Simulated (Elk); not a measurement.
# RbMnF3: moments or none, part 2 of 2

Aim: find out whether RbMnF3 carries moments when they start parallel, and what they gain.

Elk 11.2.3 (patched build); PBE with U = 4.00 eV on Mn d; all-electron APW+lo, Dirac cores, scalar-relativistic bands.

So far. Step 2 (Order 1, typed as ferro +): After 19 cycles the largest moment stands at 4.57 μB.

## (3) Run 2 (no spin polarisation)

This run holds no moments, which gives a state to set the others against.

File elk.in:

```
tasks
  0

xctype
  20

rgkmax
  7.0

nempty
  12

swidth
  0.001837

epsengy
  1e-05

maxscl
  100

lmaxi
  3

lmaxo
  10

lmaxapw
  10

sppath
  './'

avec
  7.99821317471 0.00000000000 0.00000000000
  0.00000000000 7.99821317471 0.00000000000
  0.00000000000 0.00000000000 7.99821317471

atoms
  3
  'Rb.in'
  1
  0.0000000000 0.0000000000 0.0000000000   0.000000 0.000000 0.000000
  'Mn.in'
  1
  0.5000000000 0.5000000000 0.5000000000   0.000000 0.000000 0.000000
  'F.in'
  3
  0.5000000000 0.0000000000 0.5000000000   0.000000 0.000000 0.000000
  0.5000000000 0.5000000000 0.0000000000   0.000000 0.000000 0.000000
  0.0000000000 0.5000000000 0.5000000000   0.000000 0.000000 0.000000

ngridk
  6 6 6

dft+u
  1 1
  2 2 0.146997 0.000000
```

Run with:

```
> OMP_NUM_THREADS=4 elk
```

Numbers of over 12 decimals in the logs are rounded to 6 here.

The log of the run:

```text
┌─────────────────────────┐
│ Elk code version 11.2.3 │
└─────────────────────────┘

All units are atomic (Hartree, Bohr, etc.)

┌─────────────────────────────────────────────────┐
│ Ground-state run starting from atomic densities │
└─────────────────────────────────────────────────┘

Lattice vectors :
   7.998213175       0.000000000       0.000000000
   0.000000000       7.998213175       0.000000000
   0.000000000       0.000000000       7.998213175

Species : 1 (Rb)
 parameters loaded from : Rb.in
 name : rubidium
 nuclear charge    :   -37.00000000
 electronic charge :    37.00000000
 atomic mass :    155798.2686
 muffin-tin radius :    2.600000000
 number of radial points in muffin-tin :   1193
 inner part over the whole radius :   0.9947532429E-02
 number on inner part of muffin-tin    :    847
 approximate nuclear radius :   0.7999050501E-04
 number of mesh points to nuclear radius :    413
 atomic positions (lattice), magnetic fields (Cartesian) :
  1 :   0.00000000  0.00000000  0.00000000    0.00000000  0.00000000  0.00000000

Species : 2 (Mn)
 parameters loaded from : Mn.in
 name : manganese
 nuclear charge    :   -25.00000000
 electronic charge :    25.00000000
 atomic mass :    100145.9370
 muffin-tin radius :    2.154058139
 number of radial points in muffin-tin :    993
 inner part over the whole radius :   0.9960543179E-02
 number on inner part of muffin-tin    :    698
 approximate nuclear radius :   0.7074591925E-04
 number of mesh points to nuclear radius :    332
 atomic positions (lattice), magnetic fields (Cartesian) :
  1 :   0.50000000  0.50000000  0.50000000    0.00000000  0.00000000  0.00000000

Species : 3 (F)
 parameters loaded from : F.in
 name : fluorine
 nuclear charge    :   -9.000000000
 electronic charge :    9.000000000
 atomic mass :    34631.97045
 muffin-tin radius :    1.795048449
 number of radial points in muffin-tin :    593
 inner part over the whole radius :   0.9785268453E-02
 number on inner part of muffin-tin    :    408
 approximate nuclear radius :   0.5278478738E-04
 number of mesh points to nuclear radius :    176
 atomic positions (lattice), magnetic fields (Cartesian) :
  1 :   0.50000000  0.00000000  0.50000000    0.00000000  0.00000000  0.00000000
  2 :   0.50000000  0.50000000  0.00000000    0.00000000  0.00000000  0.00000000
  3 :   0.00000000  0.50000000  0.50000000    0.00000000  0.00000000  0.00000000

Total number of atoms per unit cell :    5
Total muffin-tin volume :    188.1720469
 ratio of muffin-tin to unit cell volume :   0.3677699017

Spin treatment :
 spin-unpolarised

Number of Bravais lattice symmetries :   48
Number of crystal symmetries         :   48
Crystal has inversion symmetry
Real symmetric eigensolver will be used

k-point grid :      6     6     6
k-point offset :    0.000000000       0.000000000       0.000000000
k-point set is reduced with full crystal symmetry group
Total number of k-points :       20

Muffin-tin radius times maximum |G+k| :    7.000000000
 using average radius
Maximum |G+k| for APW functions       :    3.451947685
Maximum (1/2)|G+k|²                   :    5.957971411
Maximum |G| for potential and density :    12.00000000
Constant for pseudocharge density :    8
 order of it for each species :   15  15  15
 order of it for pair densities of each species (exact exchange by exxq0 0: 19) :   15  11   6
Radial integration step length :    1

G-vector grid sizes :     32    32    32
Number of G-vectors :    14939

Maximum angular momentum used for
 APW functions            :   10
 outer part of muffin-tin :   10
 inner part of muffin-tin :    3

Number of empty states         :     60
Total number of valence states :     83
Total number of core states    :     44

Third-order local-orbitals added for an l without core states : T
Total number of local-orbitals :     64

Exchange-correlation functional :     20     0     0
 Perdew-Burke-Ernzerhof, Phys. Rev. Lett. 77, 3865 (1996)
 gradient requirement :    1
 generalised gradient approximation (GGA)

DFT+U calculation
 fully localised limit (FLL)
 see Phys. Rev. B 52, R5467 (1995)
 species : 2 (Mn), l = 2, U =   0.14699700, J =   0.00000000

Smearing type :    3
 Fermi-Dirac
Smearing width :   0.1837000000E-02
Effective electronic temperature (K) :    580.0787206

Mixing type :    3
 Broyden mixing, J. Phys. A: Math. Gen. 17, L317 (1984)

Kohn-Sham potential initialised from atomic data

┌──────────────────────────────┐
│ Self-consistent loop started │
└──────────────────────────────┘

┌─────────────────┐
│ Loop number : 1 │
└─────────────────┘

Energies :
 Fermi                       :     0.15310992645658E-01
 sum of occupied eigenvalues :     -2584.6177892654
 electron kinetic            :      4541.2776711757
 core electron kinetic       :      4306.6262916251
 Coulomb                     :     -8797.0298627379
 Coulomb potential           :     -6874.8505946068
 nuclear-nuclear             :     -588.07560592051
 electron-nuclear            :     -9556.8236179867
 Hartree                     :      1347.8693611693
 Madelung                    :     -5359.6045654345
 xc potential                :     -251.04486583433
 exchange                    :     -180.91410187070
 correlation                 :     -3.872189
 DFT+U                       :     0.238138
 electron entropic           :    -0.30790806146683E-02
 total energy                :     -4440.3034231898

Density of states at Fermi energy :    279.4748973
 (states/Hartree/unit cell)

Estimated indirect band gap :   0.1431773957E-02
 from k-point 17 to k-point 1
Estimated direct band gap   :   0.2725952915E-02
 at k-point 18

Charges :
 core                        :    44.00000000
 valence                     :    45.00000000
 interstitial                :    4.277811508
 muffin-tins (core leakage)
  species : 1 (Rb)
   atom 1                    :    35.31255642     (  0.9356417743E-04)
  species : 2 (Mn)
   atom 1                    :    22.95224080     ( -0.2184227910E-06)
  species : 3 (F)
   atom 1                    :    8.819130422     ( -0.2864500086E-06)
   atom 2                    :    8.819130422     ( -0.2864500086E-06)
   atom 3                    :    8.819130422     ( -0.2864500086E-06)
 total in muffin-tins        :    84.72218849
 total calculated charge     :    88.99991131
 total charge                :    89.00000000
 error                       :   0.8869164031E-04

[... earlier loops left out ...]

┌──────────────────┐
│ Loop number : 20 │
└──────────────────┘

Energies :
 Fermi                       :     0.116748
 sum of occupied eigenvalues :     -2573.3533749018
 electron kinetic            :      4538.4285370710
 core electron kinetic       :      4305.9778250960
 Coulomb                     :     -8794.0973933150
 Coulomb potential           :     -6872.3758288407
 nuclear-nuclear             :     -588.07560592051
 electron-nuclear            :     -9553.2525723730
 Hartree                     :      1347.2307849786
 Madelung                    :     -5357.9094788946
 xc potential                :     -239.40608313211
 exchange                    :     -180.52255317893
 correlation                 :     -3.871746
 DFT+U                       :     0.256824
 electron entropic           :    -0.23856598717167E-02
 total energy                :     -4439.8087164763

Density of states at Fermi energy :    217.9294498
 (states/Hartree/unit cell)

Estimated indirect band gap :   0.2774464012E-02
 from k-point 17 to k-point 9
Estimated direct band gap   :   0.3164178263E-02
 at k-point 18

Charges :
 core                        :    44.00000000
 valence                     :    45.00000000
 interstitial                :    4.513384364
 muffin-tins (core leakage)
  species : 1 (Rb)
   atom 1                    :    35.42312094     (  0.9309331536E-04)
  species : 2 (Mn)
   atom 1                    :    23.08412395     ( -0.2184226382E-06)
  species : 3 (F)
   atom 1                    :    8.659790251     ( -0.2864334556E-06)
   atom 2                    :    8.659790251     ( -0.2864334556E-06)
   atom 3                    :    8.659790251     ( -0.2864334556E-06)
 total in muffin-tins        :    84.48661564
 total calculated charge     :    88.99991097
 total charge                :    89.00000000
 error                       :   0.8903247843E-04

┌──────────────────────────────┐
│ Self-consistent loop stopped │
└──────────────────────────────┘

Wrote STATE.OUT
```

Wall time 83 s (4 threads of Arm Neoverse V1, shared host); peak memory 0.68 GiB; 5.2 min of CPU time.

This step gave:

| Quantity | Value |
| --- | --- |
| density of states at the Fermi level | 8.009 states/eV/cell |
| final state | non-magnetic (no spin polarisation) |

It lies 4766 meV a seeded atom over the first start.

## (4) The states side by side

These are free energies at a smearing of 0.05 eV, so its entropy term is in the differences. They are divided by the number of seeded atoms, so that cells of unlike size compare.

Orders:

```csv
start,final state,typed order kept,energy over the lowest (meV a seeded atom),largest sphere moment (μB),net moment (μB a primitive cell),DOS at the Fermi level (states/eV a primitive cell),mesh matched,CPU time (s)
ferro +,ferromagnetic,yes,0,4.566,5,0,yes,1199
no spin polarisation,non-magnetic,-,4766,0,0,8.009,yes,314.8
```

## (5) Results

| Item | Value |
| --- | --- |
| lower run | with moments |
| largest site moment | 4.57 μB |
| run without spin seeds, over the lowest | 4766 meV a seeded atom |

What this shows: The crystal holds moments, up to 4.57 μB, and gains 4766 meV a seeded atom by them. Under a U a spinless open shell is left with part-filled orbitals, which the U penalises, so its energy is no clean measure of what the moments gain. No antiferromagnetic order was tried, so the session says nothing on how the moments order.

[Logs and program files are shortened in this print: banners, set-up blocks, solver, clock and traceback lines can be left out without a mark of their own.]

[Logs are printed without paths, hosts, clocks, repeated set-up lines and the standing remarks that a program may print on its own settings, such as how far it seeks lower states.]

[Hosts, paths, dates, database ids (printed as entryN), source tags and the programs' standing remarks are cut or masked in the printed files.]

[Where a cell is said to come from a database of computed structures, the database is the Materials Project.]
